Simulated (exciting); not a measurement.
**Core excitons at the Zr L₃ edge of Ba2ZrO4**

Aim: the Zr L₃ absorption edge of Ba2ZrO4 with the electron–hole interaction treated explicitly, and what each term of the kernel does.

Program: exciting sodium. Level of theory: X-ray absorption, core-level Bethe-Salpeter equation, exchange and statically screened direct term, Tamm-Dancoff, all-electron LAPW+lo LDA. Results are calculated unless marked as measured.

### Step 1. Starting point

It takes space group I4/mmm (No. 139, tetragonal). The conventional cell has a = 4.205 Å, b = 4.205 Å, c = 13.587 Å, α = 90.00°, β = 90.00°, γ = 90.00°. Nearest to Ba lie 9 O at 2.45 to 2.99 Å. Zr has 6 O at 2.10 to 2.34 Å nearest. Nearest to O lie 2 Zr at 2.10 Å and 4 Ba at 2.91 Å. Nearest to O lie 1 Zr at 2.34 Å and 5 Ba at 2.45 to 2.99 Å. Farther neighbours and most contacts between anions are not listed.

Structure file:

```cif
data_structure
_symmetry_space_group_name_H-M 'I4/mmm'
_symmetry_Int_Tables_number 139
_cell_length_a 4.2045
_cell_length_b 4.2045
_cell_length_c 13.5870
_cell_angle_alpha 90.000
_cell_angle_beta 90.000
_cell_angle_gamma 90.000
_cell_volume 240.19
loop_
_atom_site_label
_atom_site_type_symbol
_atom_site_symmetry_multiplicity
_atom_site_Wyckoff_symbol
_atom_site_fract_x
_atom_site_fract_y
_atom_site_fract_z
_atom_site_occupancy
Ba1 Ba 4 e 0.50000 0.50000 0.14760 1
Zr1 Zr 2 a 0.00000 0.00000 0.00000 1
O1 O 4 c 0.50000 0.00000 0.00000 1
O2 O 4 e 0.50000 0.50000 0.32800 1
```

Differences between curves are given as r.m.s. difference over r.m.s. height.

### Step 2. The self-consistent potential

The species files are the program's own, with muffin-tin radii set in the input.

Contents of input.xml:

```
<input>
  <title>Ba2ZrO4</title>
  <structure speciespath="." autormt="false" epslat="1.0e-5">
    <crystal>
      <basevect>-3.9726767448 3.9726767448 12.8378544253</basevect>
      <basevect>3.9726767448 -3.9726767448 12.8378544253</basevect>
      <basevect>3.9726767448 3.9726767448 -12.8378544253</basevect>
    </crystal>
    <species speciesfile="Ba.xml" rmt="2.457">
      <atom coord="0.6476000000 0.6476000000 0.0000000000"/>
      <atom coord="0.3524000000 0.3524000000 0.0000000000"/>
    </species>
    <species speciesfile="Zr.xml" rmt="2.234">
      <atom coord="0.0000000000 0.0000000000 0.0000000000"/>
    </species>
    <species speciesfile="O.xml" rmt="1.620">
      <atom coord="0.0000000000 0.5000000000 0.5000000000"/>
      <atom coord="0.5000000000 0.0000000000 0.5000000000"/>
      <atom coord="0.8280000000 0.8280000000 0.0000000000"/>
      <atom coord="0.1720000000 0.1720000000 0.0000000000"/>
    </species>
  </structure>
  <groundstate do="fromscratch" xctype="LDA_PW" ngridk="3 3 4" rgkmax="6.5" gmaxvr="14" nempty="8" swidth="0.001" maxscl="100" epsengy="1e-5"/>
</input>
```

Launch:

```sh
OMP_NUM_THREADS=1 mpirun -n 4 exciting
```

Log:

```text
EXCITING SODIUM started
********************************************************************************
* Ground-state run starting from atomic densities                              *
********************************************************************************
+ Starting initialization                                                      +
 Lattice vectors (cartesian) :
     -3.9726767448      3.9726767448     12.8378544253
      3.9726767448     -3.9726767448     12.8378544253
      3.9726767448      3.9726767448    -12.8378544253
 Reciprocal lattice vectors (cartesian) :
      0.0000000000      0.7907999708      0.2447132168
      0.7907999708      0.0000000000      0.2447132168
      0.7907999708      0.7907999708      0.0000000000
 Unit cell volume                           :     810.4363170219
 Brillouin zone volume                      :       0.3060699628
 Species :    1 (Ba)
     parameters loaded from                 :    Ba.xml
     name                                   :    barium
     nuclear charge                         :     -56.00000000
     electronic charge                      :      56.00000000
     atomic mass                            :  250331.80700000
     muffin-tin radius                      :       2.45700000
     # of radial points in muffin-tin       :     600
     atomic positions (lattice) :
       1 :   0.64760000  0.64760000  0.00000000
       2 :   0.35240000  0.35240000  0.00000000
 Species :    2 (Zr)
     parameters loaded from                 :    Zr.xml
     name                                   :    zirconium
     nuclear charge                         :     -40.00000000
     electronic charge                      :      40.00000000
     atomic mass                            :  166291.17910000
     muffin-tin radius                      :       2.23400000
     # of radial points in muffin-tin       :     400
     atomic positions (lattice) :
       1 :   0.00000000  0.00000000  0.00000000
 Species :    3 (O)
     parameters loaded from                 :    O.xml
     name                                   :    oxygen
     nuclear charge                         :      -8.00000000
     electronic charge                      :       8.00000000
     atomic mass                            :   29165.12203000
     muffin-tin radius                      :       1.62000000
     # of radial points in muffin-tin       :     250
     atomic positions (lattice) :
       1 :   0.00000000  0.50000000  0.50000000
       2 :   0.50000000  0.00000000  0.50000000
       3 :   0.82800000  0.82800000  0.00000000
       4 :   0.17200000  0.17200000  0.00000000
 Total number of atoms per unit cell        :       7
 Spin treatment                             :    spin-unpolarised
 Number of Bravais lattice symmetries       :      16
 Number of crystal symmetries               :      16
 k-point grid                               :       3    3    4
 Total number of k-points                   :      14
 k-point set is reduced with crystal symmetries
 R^MT_min * |G+k|_max (rgkmax)              :       6.50000000
 Species with R^MT_min                      :       3 (O)
 Maximum |G+k| for APW functions            :       4.01234568
 Maximum |G| for potential and density      :      14.00000000
 G-vector grid sizes                        :      64    64    64
 Total number of G-vectors                  :   37497
 Maximum angular momentum used for
     APW functions                          :       8
     computing H and O matrix elements      :       8
     potential and density                  :       8
     inner part of muffin-tin               :       2
 Total nuclear charge                       :    -184.00000000
 Total electronic charge                    :     184.00000000
 Total core charge                          :     108.00000000
 Total valence charge                       :      76.00000000
 Number of empty states                     :       8
 Total number of valence states             :      47
 Maximum Hamiltonian size                   :     952
 Maximum number of plane-waves              :     893
 Total number of local-orbitals             :      59
 Exchange-correlation type                  :       3
     Perdew-Wang, Phys. Rev. B 45, 13244 (1992)
 Smearing scheme                            :    Gaussian
 Smearing width                             :       0.00100000
 Using multisecant Broyden potential mixing
+ Ending initialization                                                        +
********************************************************************************
* Groundstate module started                                                   *
********************************************************************************
 Output level for this task is set to normal
+ Self-consistent loop started                                                 +
 Density and potential initialised from atomic data
+ SCF iteration number :    1                                                  +
 Total energy                               :    -20151.23472679
 _______________________________________________________________
 Fermi energy                               :         0.21312269
 Kinetic energy                             :     21381.43469724
 Coulomb energy                             :    -41004.71053634
 Exchange energy                            :      -511.12908957
 Correlation energy                         :       -16.82979812
 DOS at Fermi energy (states/Ha/cell)       :         0.00000000
 Electron charges :
     core                                   :       108.00000000
     core leakage                           :         0.00016417
     valence                                :        76.00000000
     interstitial                           :        11.00310797
     charge in muffin-tin spheres :
                  atom     1    Ba          :        52.76855702
                  atom     2    Ba          :        52.76855702
                  atom     3    Zr          :        36.36708836
                  atom     4     O          :         7.78724218
                  atom     5     O          :         7.78724218
                  atom     6     O          :         7.75910264
                  atom     7     O          :         7.75910264
     total charge in muffin-tins            :       172.99689203
     total charge                           :       184.00000000
 Estimated fundamental gap                  :         0.21875893
        valence-band maximum at    1      0.0000  0.0000  0.0000
     conduction-band minimum at    1      0.0000  0.0000  0.0000
[... further iterations ...]
| Convergence targets achieved. Performing final SCF iteration                 +
 Total energy                               :    -20161.33644365
 _______________________________________________________________
 Fermi energy                               :         0.26412606
 Kinetic energy                             :     21369.98222792
 Coulomb energy                             :    -41004.42129709
 Exchange energy                            :      -510.11563543
 Correlation energy                         :       -16.78173904
 DOS at Fermi energy (states/Ha/cell)       :         0.00000000
 Electron charges :
     core                                   :       108.00000000
     core leakage                           :         0.00016057
     valence                                :        76.00000000
     interstitial                           :        12.50700854
     charge in muffin-tin spheres :
                  atom     1    Ba          :        52.95383504
                  atom     2    Ba          :        52.95383504
                  atom     3    Zr          :        36.94996415
                  atom     4     O          :         7.21501090
                  atom     5     O          :         7.21501090
                  atom     6     O          :         7.10266772
                  atom     7     O          :         7.10266772
     total charge in muffin-tins            :       171.49299146
     total charge                           :       184.00000000
 Estimated fundamental gap                  :         0.09521973
        valence-band maximum at    1      0.0000  0.0000  0.0000
     conduction-band minimum at    1      0.0000  0.0000  0.0000
+ Self-consistent loop stopped                                                 +
 STATE.OUT is written
********************************************************************************
* Groundstate module stopped                                                   *
********************************************************************************
 Total time spent (seconds)                 :       259.70
- CAUTION! Warnings have been written in file WARNING.OUT !                    -
| EXCITING SODIUM stopped                                                      =
```

The job ended after 4.3 min (4 MPI ranks of Arm Neoverse N1, shared host).

The warnings file holds hints only, no warning.

The mesh shows a gap of 2.59 eV. Core levels (Dirac, from the valence top):

```csv
atom,level,energy (eV)
Zr,2s1/2,-2458.5
Zr,2p1/2,-2251.7
Zr,2p3/2,-2166.0
Zr,3s1/2,-396.6
Zr,3p1/2,-319.5
Zr,3p3/2,-305.8
Zr,3d3/2,-169.5
Zr,3d5/2,-167.0
```

### Step 3. A richer basis for the empty states

Each species file gets more local orbitals, built from u and its energy derivative at 0.15 Ha and u at 0.9 Ha.

input.xml is that of step 2.

Contents of SPECIES.xml, added lines:

```
<lo l="L">  <!-- L = 0, 1, 2, and 3 from Cs on -->
  <wf matchingOrder="0" trialEnergy="0.1500" searchE="false"/>
  <wf matchingOrder="1" trialEnergy="0.1500" searchE="false"/>
  <wf matchingOrder="0" trialEnergy="0.9000" searchE="false"/>
</lo>
```

Launch:

```sh
OMP_NUM_THREADS=1 mpirun -n 4 exciting
```

Log:

```text
EXCITING SODIUM started
********************************************************************************
* Ground-state run starting from atomic densities                              *
********************************************************************************
+ Starting initialization                                                      +
[... lattice and species ...]
 Spin treatment                             :    spin-unpolarised
 Number of Bravais lattice symmetries       :      16
[...]
+ Self-consistent loop stopped                                                 +
 STATE.OUT is written
********************************************************************************
* Groundstate module stopped                                                   *
********************************************************************************
 Total time spent (seconds)                 :       250.20
- CAUTION! Warnings have been written in file WARNING.OUT !                    -
| EXCITING SODIUM stopped                                                      =
[key lines of the parts left out:]
Total energy                               :    -20161.33810781
Fermi energy                               :         0.26451072
```

Elapsed: 4.2 min, on 4 MPI ranks.

Against the first ground state the total energy moves by -6 meV an atom and the gap by 0.00 eV.

(Continued in part 2 of 3.)

[Banner, clock and machine lines of the logs are left out without a mark of their own.]

[Logs are printed without paths, hosts, clocks, repeated set-up lines and the standing remarks that a program may print on its own settings, such as how far it seeks lower states.]

[Hosts, paths, dates, database ids (printed as entryN), source tags and the programs' standing remarks are cut or masked in the printed files.]
